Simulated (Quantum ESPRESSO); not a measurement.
Entries from a set of simulations; values are calculated unless marked as measured. Some values are withheld and marked by numbers in brackets.

```json
{"subject": "AlN (F-43m): modes at Γ and the response to a field", "lattice_ang": [[-2.1665, 0.0, 2.1665], [0.0, 2.1665, 2.1665], [-2.1665, 2.1665, 0.0]], "atoms": [["Al", 0.0, 0.0, 0.0], ["N", 0.75, 0.75, 0.75]], "method": "DFT LDA, scalar-relativistic, plane waves, PseudoDojo norm-conserving pseudopotentials", "program": "Quantum ESPRESSO 7.5", "settings_of_one_run": "cutoff 92 Ry, 8×8×8 k-mesh, fixed occupations, response threshold 1.00e-18, field response on, q point (0, 0, 0)", "notes": "These are harmonic frequencies at zero temperature: anharmonic shifts and linewidths and thermal expansion are left out. The structure comes from a database and need not be the phase that is stable at ambient conditions.", "results": {"space_group_after_relaxation": "F-43m", "volume_per_atom": "10.2 Å³", "gap_on_the_k_mesh": "3.27 eV", "highest_optical_zone_centre_mode_no_lo_to_term": "669.5 cm⁻¹", "highest_mode_moved_by_the_lo_to_term": "[1]", "mean_high_frequency_dielectric_constant": "4.5", "largest_born_charge_in_size_third_of_the_trace": "2.53 e", "mean_static_dielectric_constant": "8.25", "imaginary_optical_modes_at_the_zone_centre_no_q_mesh_in_this_session": "none"}}
```

Q: Give the missing entries.

[1] highest mode moved by the LO-TO term (AlN): 906.3 cm⁻¹. Along the directions run, the highest mode that the macroscopic field moves lies at 906 cm⁻¹.

Measured cost of this study's runs, whether or not they are used above (LDA, AlN, 2 atoms, k-mesh 8×8×8), on shared hosts:

| program | run | cutoff | hardware | runs | wall time |
| --- | --- | --- | --- | --- | --- |
| Quantum ESPRESSO's pw.x | SCF | 92 Ry | 4 MPI ranks of Arm Neoverse V1 | 8 | 3 to 7.8 s each |
| Quantum ESPRESSO's pw.x | cell relaxation | 110 Ry | 4 MPI ranks of Arm Neoverse V1 | 1 | 16 s |
| Quantum ESPRESSO's ph.x | phonons by linear response | 92 Ry | 4 MPI ranks of Arm Neoverse V1 | 5 | 30 to 56 s each |
| Quantum ESPRESSO's dynmat.x | zone-centre modes, IR and Raman | 92 Ry | 1 thread of Arm Neoverse V1 | 3 | 0.47 s each |
| Quantum ESPRESSO's dynmat.x | zone-centre modes, IR and Raman (altered settings) | 92 Ry | 1 thread of Arm Neoverse V1 | 1 | 0.47 s |

Each time is that of one step. Some steps read the files of earlier runs, which need not all be listed here.

[Host names and launcher messages were left out of these logs when they were recorded.]

[Logs are printed without paths, hosts, clocks, repeated set-up lines and the standing remarks that a program may print on its own settings, such as how far it seeks lower states.]

[Hosts, paths, dates, database ids (printed as entryN), source tags and the programs' standing remarks are cut or masked in the printed files.]
